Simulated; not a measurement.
Entries from a set of simulations; values are calculated unless marked as measured.

```xyz
2
Lattice="3.062 0.000 0.000 0.000 3.062 0.000 0.000 0.000 3.062" Properties=species:S:1:pos:R:3 pbc="T T T" subject="TiOs (Pm-3m): phonons and vibrational spectra" method="DFT PBEsol, scalar-relativistic, plane waves, PAW; PAW set soft_1" program="unnamed code" settings_of_one_run="cutoff 420 eV, 16×16×16 k-mesh, 4×4×4 q-mesh, Methfessel-Paxton occupations, smearing width 0.2 eV, PAW set soft 1" cost="4 runs, 8.8 min in all on 4 threads of Arm Neoverse V2, shared host (the runs of this entry)" notes="With no gap, or one that is small against the smearing, the frequencies hang on the k mesh and the smearing, most of all near Kohn anomalies. Spin-orbit coupling is left out, which can matter for the heavy elements here. The PAW files were made for PBE and serve the other functionals too. These are harmonic frequencies at zero temperature: anharmonic shifts, linewidths and thermal expansion are left out." space_group_after_relaxation_within_0p01_a="Pm-3m" volume_per_atom="14.4 Å³" electronic_character="no gap on this mesh" highest_optical_mode_at_the_zone_centre_no_lo_to_term="234 cm⁻¹" lowest_optical_zone_centre_mode="234 cm⁻¹" lowest_mode_on_the_q_mesh_acoustic_modes_at_gamma_apart="82.2 cm⁻¹" highest_frequency_on_the_path_or_at_a_solved_wavevector="401 cm⁻¹" zero_point_energy_per_atom="39.5 meV" heat_capacity_at_300_k="22.7 J/(mol atoms K)" vibrational_entropy_at_300_k="27.5 J/(mol atoms K)" debye_temperature_second_moment="421 K" imaginary_modes_on_the_4x4x4_q_mesh="none"
Ti    1.531    1.531    1.531
Os    0.000    0.000    0.000
```

[Logs are printed without paths, hosts, clocks, repeated set-up lines and the standing remarks that a program may print on its own settings, such as how far it seeks lower states.]

[Hosts, paths, dates, database ids (printed as entryN), source tags and the programs' standing remarks are cut or masked in the printed files.]
